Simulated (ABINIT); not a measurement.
Planning a run of ABINIT 10.8.3 on K2S (Fm-3m). The input:

```
acell 3*1.0 Angstrom
rprim 
  -0.000000000000 3.695500000000 3.695500000000
  3.695500000000 -0.000000000000 3.695500000000
  3.695500000000 3.695500000000 -0.000000000000
ntypat 2
znucl 19 16
natom 3
typat 1 1 2
xred 
  0.250000000000 0.250000000000 0.250000000000
  0.750000000000 0.750000000000 0.750000000000
  0.000000000000 0.000000000000 0.000000000000
pp_dirpath "pseudos"
pseudos "K.upf, S.upf"
ecut 41
ngkpt 6 6 6
nshiftk 1
shiftk 0 0 0
kptopt 1
chksymbreak 0
nband 17
occopt 1
tolvrs 1e-10
nstep 60
prtwf 0
optforces 0
optstress 0
indata_prefix "in"
outdata_prefix "out"
tmpdata_prefix "tmp"
```

```sh
OMP_NUM_THREADS=1 mpirun -n 4 abinit run.abi > log
```

Estimate wall time and host memory on 4 MPI ranks of Arm Neoverse V2, shared host.

It took 25 s; on shared hardware allow 13 s to 51 s. Peak host memory was 0.48 GiB.

[Paths, hosts, dates, memory and timing lines, banners, echoed tables and standing remarks are left out of the program output.]

[Logs are printed without paths, hosts, clocks, repeated set-up lines and the standing remarks that a program may print on its own settings, such as how far it seeks lower states.]

[Runs of the session that timed out or met a known fault of the program may be left out.]

[Hosts, paths, dates, database ids (printed as entryN), source tags and the programs' standing remarks are cut or masked in the printed files.]

[G0W0 gaps are taken among the corrected bands and points alone; a level outside them can change the order at an edge.]

[Where the unnamed code stands beside ABINIT at settings called matched, ABINIT's density can come from a denser mesh and the files from another edition; pairs whose starting gaps differed by over 0.03 eV were left out, so agreement reads better than it is.]
